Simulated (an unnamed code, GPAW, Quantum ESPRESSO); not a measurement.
# Angle-resolved view of monolayer AlClO, part 7 of 8

Aim: the bands that angle-resolved photoemission would see on monolayer AlClO, and the vacuum level.

unnamed code, Quantum ESPRESSO 7.5 and GPAW 26.7.0; DFT, LDA, plane-wave PAW, default files, scalar-relativistic (the session's first sound run).

So far. Step 4 (Bands by layer): The largest force component on a free atom is 0.107 eV/Å. The relaxation held a dispersion term that this run leaves out, so the two needn't agree; the term doesn't enter the levels.

## 9. GPAW, plane waves

This step: DFT, LDA, PAW datasets of GPAW, plane waves, scalar-relativistic (GPAW 26.7.0).

GPAW, with its own PAW datasets and plane waves, is a further check on the main run's cell.

File run.py:

```python
import json
import numpy as np
from ase import Atoms
from ase.parallel import paropen
from gpaw import GPAW, PW, FermiDirac, Mixer, MixerDif, setup_paths

atoms = Atoms(['Cl', 'Al', 'O', 'O', 'Al', 'Cl'],
              cell=[[3.090831, 0.0, 0.0], [0.0, 3.571771, 0.0], [0.0, 0.0, 19.602]],
              scaled_positions=[[0.5, 0.5, 0.626312], [0.0, 0.5, 0.541696], [-0.0, 0.0, 0.519776], [0.5, 0.5, 0.480224], [0.5, -0.0, 0.458304], [0.0, -0.0, 0.373688]],
              pbc=(True, True, True))
params = dict(mode=PW(500),
              xc='LDA',
              kpts={'size': (8, 8, 1), 'gamma': True},
              occupations=FermiDirac(0.02),
              nbands=-8,
              maxiter=200,
              txt='gs.txt',
              mixer=Mixer(0.05, 8, 80))
atoms.calc = calc = GPAW(**params)
atoms.get_potential_energy()
ef = calc.get_fermi_level()
nk, ns = len(calc.get_ibz_k_points()), calc.get_number_of_spins()
out = dict(free=atoms.get_potential_energy(force_consistent=True), ef=ef, nel=calc.get_number_of_electrons(), cell=atoms.cell[:], frac=atoms.get_scaled_positions(wrap=False),
           eig=[[calc.get_eigenvalues(k, s) for k in range(nk)] for s in range(ns)], forces=atoms.get_forces(apply_constraint=False))
out['v'] = calc.get_electrostatic_potential().mean(axis=(0, 1))
out['site_potential'] = calc.get_atomic_electrostatic_potentials()
dos = calc.dos(shift_fermi_level=False)
e = ef + np.arange(-30, 12, 0.05)
out['e'], out['dos'] = e - ef, dos.raw_dos(e, width=0.12)
kpts = [[0.5, 0.0, 0.0], [0.458333, 0.0, 0.0], [0.416667, 0.0, 0.0], [0.375, 0.0, 0.0], ..., [0.5, 0.041667, 0.0]]  # list cut here
bands = calc.fixed_density(kpts=kpts, symmetry='off', txt='bands.txt', convergence={'bands': -2})
out['band_e'] = [[bands.get_eigenvalues(k, s) for k in range(len(kpts))] for s in range(ns)]
bands.write('bands.gpw', mode='all')
with paropen('out.json', 'w') as f:
    json.dump(out, f, default=lambda a: a.tolist())
```

Command:

```bash
$ OMP_NUM_THREADS=1 mpirun -n 4 gpaw python run.py > run.log
```

Log:

```text
__  _  _
 | _ |_)|_||  |
 |__||  | ||/\| - 26.7.0

units:  Angstrom and eV
cores:  4
OpenMP: True

Versions:

Paths:

Git-hashes:

OMP_NUM_THREADS: 1

Environment variables:
  GPAW_CPUPY:          False
  GPAW_DEBUG:          False
  GPAW_MPI_BACKEND:    cgpaw
  GPAW_MPI_OPTIONS:    None
  GPAW_NO_C_EXTENSION: False
  GPAW_NO_GPU_MPI:     False
  GPAW_TRACE:          False
  GPAW_USE_GPUS:       False

Input parameters:
  mode=PW(ecut=500.0),
  kpts=MonkhorstPack(size=(8, 8, 1), gamma=True),
  maxiter=200,
  mixer=Pulay(name='pulay', nmaxold=8, beta=0.05, weight=80, sigma=0.015, g_ss=None),
  nbands=-8,
  occupations=Occupations(name='fermi-dirac', width=0.02, fixmagmom=False),
  xc=XC(name='LDA')

Diagonalizing LCAO Hamiltonian
Converting LCAO to pw mode
   .-------.
  /|       |
 * |       |
 | |       |
 | |       |
 | |       |
 | |       |
 | |       |
 | |       |
 | |       |
 | |  Cl   |
 | |       |
 |Al       |
 | |  O    |
 O |       |
 | | Al    |
 | |       |
 Cl|       |
 | |       |
 | |       |
 | |       |
 | |       |
 | |       |
 | |       |
 | .-------.
 |/       /
 *-------*

Atoms  # Å, Bohr magnetons
|   | symbol |        x |        y |         z |    initial magnetic moments |
|---|--------|----------|----------|-----------|-----------------------------|
| 0 |     Cl | 1.545416 | 1.785886 | 12.276968 | ( 0.0000,  0.0000,  0.0000) |
| 1 |     Al | 0.000000 | 1.785886 | 10.618325 | ( 0.0000,  0.0000,  0.0000) |
| 2 |      O | 0.000000 | 0.000000 | 10.188649 | ( 0.0000,  0.0000,  0.0000) |
| 3 |      O | 1.545416 | 1.785886 |  9.413351 | ( 0.0000,  0.0000,  0.0000) |
| 4 |     Al | 1.545416 | 0.000000 |  8.983675 | ( 0.0000,  0.0000,  0.0000) |
| 5 |     Cl | 0.000000 | 0.000000 |  7.325032 | ( 0.0000,  0.0000,  0.0000) |

Unit cell  # Å
| periodic |        x |        y |         z |   lengths |    angles |
|----------|----------|----------|-----------|-----------|-----------|
|      yes | 3.090831 | 0.000000 |  0.000000 |  3.090831 | 90.000000 |
|      yes | 0.000000 | 3.571771 |  0.000000 |  3.571771 | 90.000000 |
|      yes | 0.000000 | 0.000000 | 19.602000 | 19.602000 | 90.000000 |

Number of symmetries: 4
Symmetry operations  # r_c * U_cc + t_c -> r_c
|   | kind |            matrix            |
|---|------|------------------------------|
| 0 |  E   |  1, 0, 0,  0, 1, 0,  0, 0, 1 |
| 1 |  σ   |  1, 0, 0,  0,-1, 0,  0, 0, 1 |
| 2 |  σ   | -1, 0, 0,  0, 1, 0,  0, 0, 1 |
| 3 |  C2  | -1, 0, 0,  0,-1, 0,  0, 0, 1 |

BZ-sampling:
  Number of BZ points: 64
  Number of IBZ points: 25

  Monkhorst-Pack size: [8, 8, 1]
  Monkhorst-Pack shift: [0.0625, 0.0625, 0.0]

K-points  # in reciprocal-cell coordinates
|     |                                coordinates |     weight |
|-----|--------------------------------------------|------------|
|   0 | (  0.00000000,   0.00000000,   0.00000000) | 0.01562500 |
|   1 | (  0.00000000,   0.12500000,   0.00000000) | 0.03125000 |
|   2 | (  0.00000000,   0.25000000,   0.00000000) | 0.03125000 |
|   3 | (  0.00000000,   0.37500000,   0.00000000) | 0.03125000 |
|   4 | (  0.00000000,   0.50000000,   0.00000000) | 0.01562500 |
|   5 | (  0.12500000,   0.00000000,   0.00000000) | 0.03125000 |
|   6 | (  0.12500000,   0.12500000,   0.00000000) | 0.06250000 |
|   7 | (  0.12500000,   0.25000000,   0.00000000) | 0.06250000 |
|   8 | (  0.12500000,   0.37500000,   0.00000000) | 0.06250000 |
|   9 | (  0.12500000,   0.50000000,   0.00000000) | 0.03125000 |
| ... |                                            |            |
|  24 | (  0.50000000,   0.50000000,   0.00000000) | 0.01562500 |

Plane wave coefficients: 5541
Cutoff: 500.0 eV

Spin-components: 1 (collinear spins)
Bands:           24
Projectors:      30
Spin-degeneracy: 2
Datatype:        complex128

  Storage: CPU
  Wave functions: 53_193_600 bytes (13_298_400 per core)
  Projectors: 66_492_000 bytes (16_623_000 per core)

Parallelization:
  kpt:    4
  domain: 1
  band:   1

Density:
  Valence electrons: 32.0
  Components: 1
  Grid points: [ 16  20 105]
  Charge: 0.0  # |e|

Potential:
  Grid points: [ 16  20 105]

species:
  Cl:
    name:    Chlorine
    Z:       17.0
    valence: 7
    core:    10
    charge:  0.0  # [|e|]
    file:    Cl.LDA.gz
    compensation charges:
      type: gauss
      rc: 0.25  # [Å]
      lmax: 2
    cutoffs:
      filter: 1.40  # [Å]
      core: 1.49  # [Å]
    projectors
    | kind |    occ | energy [eV] | rcut [Å] |
    |------|--------|-------------|----------|
    |   3s |  2.000 |     -20.688 |    0.794 |
    |   3p |  5.000 |      -8.701 |    0.794 |
    |    s |        |       6.523 |    0.794 |
    |    p |        |      18.511 |    0.794 |
    |    d |        |       0.000 |    0.794 |

    Using partial waves for Cl as LCAO basis

  Al:
    name:    Aluminium
    Z:       13.0
    valence: 3
    core:    10
    charge:  0.0  # [|e|]
    file:    Al.LDA.gz
    compensation charges:
      type: gauss
      rc: 0.34  # [Å]
      lmax: 2
    cutoffs:
      filter: 1.91  # [Å]
      core: 2.36  # [Å]
    projectors
    | kind |    occ | energy [eV] | rcut [Å] |
    |------|--------|-------------|----------|
    |   3s |  2.000 |      -7.830 |    1.085 |
    |   3p |  1.000 |      -2.783 |    1.085 |
    |    s |        |      19.382 |    1.085 |
    |    p |        |      24.428 |    1.085 |
    |    d |        |       0.000 |    1.085 |

    Using partial waves for Al as LCAO basis

  O:
    name:    Oxygen
    Z:       8.0
    valence: 6
    core:    2
    charge:  0.0  # [|e|]
    file:    O.LDA.gz
    compensation charges:
      type: gauss
      rc: 0.21  # [Å]
      lmax: 2
    cutoffs:
      filter: 1.17  # [Å]
      core: 0.83  # [Å]
    projectors
    | kind |    occ | energy [eV] | rcut [Å] |
    |------|--------|-------------|----------|
    |   2s |  2.000 |     -23.752 |    0.688 |
    |   2p |  4.000 |      -9.195 |    0.598 |
    |    s |        |       3.459 |    0.688 |
    |    p |        |      18.016 |    0.598 |
    |    d |        |       0.000 |    0.619 |

    Using partial waves for O as LCAO basis

Reference energy: -42250.918018  # eV

eigensolver:
  PPCG
  Converge bands: occupied
  niter=2

density mixing:
  Pulay-Mixer
  Linear mixing parameters: 0.05
  Old densities: 8
  Fourier metric: weight=80, sigma=0.015

occupation numbers:
  Fermi-Dirac:
    width: 0.0200  # eV

poisson solver:
  ecut: 4000.0  # eV

xc functional:
  name: None

convergence criteria:
- Maximum [total energy] change in last 3 cyles: 0.0005 eV / valence electron
- Maximum integral of absolute [dens]ity change: 0.0001 electrons / valence electron
- Maximum integral of absolute [eigenst]ate change: 4e-08 eV^2 / valence electron
maximum number of iterations: 200

SCF iterations
|iter     |      energy | eigst |  dens |
|---------|-------------|-------|-------|
|iter:   1|  -41.494274 | -0.14 |       |
|iter:   2|  -40.732641 | -1.83 | -0.89 |
|iter:   3|  -38.565740 | -1.18 | -0.93 |
|iter:   4|  -38.541629 | -3.08 | -1.29 |
|iter:   5|  -38.487248 | -2.27 | -1.33 |
|iter:   6|  -38.474554 | -3.40 | -1.68 |
|iter:   7|  -38.473390c| -3.29 | -1.78 |
|iter:   8|  -38.472266c| -4.07 | -2.52 |
|iter:   9|  -38.471936c| -4.60 | -2.80 |
|iter:  10|  -38.471924c| -5.81 | -3.15 |
|iter:  11|  -38.471910c| -5.90 | -3.48 |
|iter:  12|  -38.471909c| -7.65c| -3.99 |
|iter:  13|  -38.471909c| -7.32 | -4.01c|
|iter:  14|  -38.471909c| -8.15c| -4.67c|

Converged in 14 steps
Energy contributions relative to reference atoms: (reference = -42250.918018)

Energy contributions:
  Kinetic:          42.221040
  Coulomb:         -35.664884
  Zero:              0.056295
  External:          0.000000
  Xc:              -45.084360
  Entropy:          -0.000000
  Spinorbit:         0.000000
  ----------------------------
  Free energy:     -38.471909
  Extrapolated:    -38.471909

dipole moment: (-25.497954, -29.465490, 0.000018)  # |e|*Ang

Fermi level: -1.265
Eigenvalues  # (at kpt = [0.000, 0.000, 0.000])
| band index |      eig [eV] | occ [0-2] |
|------------|---------------|-----------|
|          0 |       -22.894 |     2.000 |
|        ... |               |           |
|          8 |        -6.129 |     2.000 |
|          9 |        -5.807 |     2.000 |
|         10 |        -4.594 |     2.000 |
|         11 |        -4.563 |     2.000 |
|         12 |        -4.100 |     2.000 |
|         13 |        -4.040 |     2.000 |
|         14 |        -3.841 |     2.000 |
|         15 |        -3.823 |     2.000 |
|         16 |         2.479 |     0.000 |
|         17 |         3.255 |     0.000 |
|         18 |         3.704 |     0.000 |
|         19 |         4.101 |     0.000 |
|         20 |         4.458 |     0.000 |
|         21 |         5.067 |     0.000 |
|         22 |         5.077 |     0.000 |
|         23 |         5.848 |     0.000 |

Gap: 6.078 eV
Transition (v -> c):
  (s=0, k=20, n=15, [0.50, 0.00, 0.00]) -> (s=0, k=0, n=16, [0.00, 0.00, 0.00])
Direct/indirect transitions are different
Direct gap: 6.302 eV
Transition at: (s=0, k=0, n=15, [0.00, 0.00, 0.00])

Forces  # eV/Ang
|       x |       y |        z |
|---------|---------|----------|
| 0.00000 | 0.00000 |  0.15589 |  # Cl   0
| 0.00000 | 0.00000 |  0.15930 |  # Al   1
| 0.00000 | 0.00000 |  0.06363 |  # O    2
| 0.00000 | 0.00000 | -0.06363 |  # O    3
| 0.00000 | 0.00000 | -0.15930 |  # Al   4
| 0.00000 | 0.00000 | -0.15589 |  # Cl   5

```

This step gave:

```
free energy                                                         : -38.47 eV
Fermi energy                                                        : -1.265 eV
gap on the k-mesh                                                   : 6.078 eV
ionisation potential, upper face                                    : 7.949 eV
upper vacuum level less the lowest empty level (Kohn–Sham affinity) : 1.871 eV
ionisation potential, lower face                                    : 7.949 eV
```

A(k,E), total over k along the path and E. Zero: valence-band maximum.

Values in eV⁻¹, 12 rows by 16 columns, each cell a mean:
```
0.7 1.6 2.2 2.4 2.2 2.4 2.4 2.1 1.1 0.1 1.6 3.2 3.1 1.7 0.4 0.4
0.9 0.1 0.3 1.1 1.4 0.8 0.1 0.0 0.0 0.0 0.0 0.1 0.2 0.7 1.2 1.2
0.0 0.0 0.0 0.1 0.1 0.0 0.0 0.0 0.0 0.0 0.0 0.0 0.0 0.0 0.0 0.0
0.0 0.0 0.0 0.0 0.0 0.0 0.0 0.0 0.0 0.0 0.0 0.0 0.0 0.0 0.0 0.0
0.0 0.0 0.0 0.0 0.0 0.0 0.0 0.0 0.0 0.0 0.0 0.0 0.0 0.0 0.0 0.0
0.0 0.0 0.0 0.0 0.0 0.0 0.0 0.0 0.0 0.0 0.0 0.0 0.0 0.0 0.0 0.0
0.2 0.1 0.1 0.1 0.1 0.1 0.1 0.1 0.1 0.0 0.0 0.1 0.1 0.1 0.1 0.2
1.8 2.2 2.4 3.5 3.6 2.9 2.5 2.3 2.0 0.9 0.8 1.0 1.1 1.6 1.8 1.7
1.7 1.9 2.4 1.7 1.8 2.9 2.8 1.8 2.3 4.4 4.2 3.9 3.7 3.1 2.0 1.6
1.5 1.5 2.0 2.2 1.9 1.0 1.6 3.1 2.6 1.7 1.1 0.3 0.4 0.7 1.5 1.7
1.3 1.6 1.2 0.9 1.2 1.6 1.6 1.4 1.6 1.5 2.3 3.2 2.8 1.6 1.6 1.5
3.6 2.2 1.1 1.0 0.9 1.0 1.0 0.4 0.1 0.2 0.2 0.2 0.6 1.6 1.7 3.3
```
Columns: k along the path (Å⁻¹) from 0 to 3.79 (not evenly spaced); rows upwards: E (eV) from -5.37 to 8.03.

Peaks of A(k,E) at the labelled points: for each region the eleven nearest the zero at most, each over 6 % of that point's highest, and the highest may be left out; weight and spread sum the levels within three half widths or 0.3 eV, so near peaks share levels. Peaks of the spectral function, the first 40 of 89 rows:

| point | weight on | E (eV) | A (1/eV) | weight near the peak | rms spread of levels (eV) |
| --- | --- | --- | --- | --- | --- |
| X | total | -5.27 | 8.158 | 2 | 0 |
| X | total | -4.67 | 8.415 | 2 | 0 |
| X | total | -4.27 | 8.329 | 2 | 0 |
| X | total | -2.31 | 8.016 | 2 | 0 |
| X | total | -1.13 | 8.036 | 2 | 0 |
| X | total | -0.01 | 7.958 | 2 | 0 |
| X | total | 6.89 | 7.961 | 2 | 0 |
| X | top | -5.27 | 1.268 | 0.307 | 0 |
| X | top | -4.67 | 2.466 | 0.613 | 0 |
| X | top | -2.31 | 1.768 | 0.44 | 0 |
| X | top | -1.13 | 2.603 | 0.648 | 0 |
| X | top | -0.01 | 3.862 | 0.974 | 0 |
| X | top | 6.89 | 2.476 | 0.622 | 0 |
| X | middle | -5.27 | 4.782 | 1.177 | 0 |
| X | middle | -4.67 | 3.038 | 0.67 | 0 |
| X | middle | -4.27 | 7.566 | 1.868 | 0 |
| X | middle | -2.31 | 4.002 | 1 | 0 |
| X | middle | -1.13 | 2.27 | 0.565 | 0 |
| X | middle | 6.89 | 1.834 | 0.461 | 0 |
| Γ | total | -5.29 | 3.962 | 1 | 0 |
| Γ | total | -4.19 | 4.025 | 1 | 0 |
| Γ | total | -3.01 | 4.166 | 1 | 0 |
| Γ | total | -2.53 | 4.374 | 1 | 0 |
| Γ | total | -2.21 | 4.32 | 1 | 0 |
| Γ | total | -0.99 | 7.934 | 2 | 0.016 |
| Γ | total | -0.47 | 8.024 | 4 | 0.121 |
| Γ | total | -0.23 | 8.716 | 4 | 0.121 |
| Γ | total | 6.07 | 4.044 | 1 | 0 |
| Γ | total | 6.85 | 4.199 | 1 | 0 |
| Γ | total | 7.29 | 4.267 | 1 | 0 |
| Γ | top | -5.29 | 0.754 | 0.191 | 0 |
| Γ | top | -3.01 | 1.052 | 0.255 | 0 |
| Γ | top | -2.53 | 0.979 | 0.231 | 0 |
| Γ | top | -2.21 | 0.38 | 0.074 | 0 |
| Γ | top | -0.97 | 1.746 | 0.413 | 0.013 |
| Γ | top | -0.47 | 3.609 | 1.816 | 0.122 |
| Γ | top | -0.23 | 3.898 | 1.816 | 0.122 |
| Γ | top | 6.07 | 1.23 | 0.305 | 0 |
| Γ | top | 6.85 | 1.198 | 0.285 | 0 |
| Γ | top | 7.29 | 1.294 | 0.308 | 0 |

The planar mean, electrostatic potential oscillates, so the rows of the table below give means over windows of 1 Å about each position, cut where the curve ends. Its maxima inside the range that stand out by 2 % of the span (Å: eV): 8.1: 1.38, 9.8: -6.55, 11.5: 1.38. Its minima: 7.4: -11.0, 9.3: -12.4, 10.3: -12.4, 12.2: -11.0.

From the valence-band maximum. The planar mean, electrostatic potential by z; means over each step:

z (Å), planar mean, electrostatic potential (eV) and a bar from the least value:
```
        0        7.9 ##############################
        1        7.9 ##############################
        2        7.9 ##############################
        3        7.9 ##############################
        4        7.9 ##############################
        5        7.9 ##############################
        6        7.3 #############################
        7       -3.5 ##########
        8       -1.2 ##############
        9       -8.4 ##
       10       -9.6 
       11       -3.7 ##########
       12       -5.2 ########
       13        3.0 ######################
       14        7.8 ##############################
       15        7.9 ##############################
       16        7.9 ##############################
       17        7.9 ##############################
       18        7.9 ##############################
       19        7.9 ##############################
```

The DOS has structure finer than the step of the table below, so its rows give means over 1 eV, whole bins alone (the curve runs from -20.5 to 7.98 eV). Peaks (eV: height): -13.7: 4.80, -13.1: 4.56, -4.4: 3.80, -3.9: 3.91, -3.3: 5.39, -1.9: 6.71, -0.9: 9.52.

DOS against E, zero at the valence-band maximum; means over each step:

E (eV), DOS (states/eV/cell) and a bar:
```
      -20       0.00 
      -19       0.74 ###
      -18       1.49 #######
      -17       1.59 ########
      -16       0.18 #
      -15       0.00 
      -14       1.92 #########
      -13       2.08 ##########
      -12       0.00 
      -11       0.00 
      -10       0.00 
       -9       0.00 
       -8       0.00 
       -7       1.04 #####
       -6       1.71 ########
       -5       2.31 ###########
       -4       2.92 ##############
       -3       2.81 #############
       -2       5.08 ########################
       -1       6.35 ##############################
        0       1.78 ########
        1       0.00 
        2       0.00 
        3       0.00 
        4       0.00 
        5       0.00 
        6       0.09 
        7       1.81 #########
```

Levels are drawn here with a half width of 0.08 eV, so heights of A(k,E) don't compare between steps with other widths.

(Part 7 of 8 ends here.)

[Logs are printed without paths, hosts, clocks, repeated set-up lines and the standing remarks that a program may print on its own settings, such as how far it seeks lower states.]

[Hosts, paths, dates, database ids (printed as entryN), source tags and the programs' standing remarks are cut or masked in the printed files.]

[Maps of the electrostatic potential energy from the unnamed code leave out the sawtooth potential of an applied field or a dipole correction, so their vacuum need not be flat; work functions include it.]
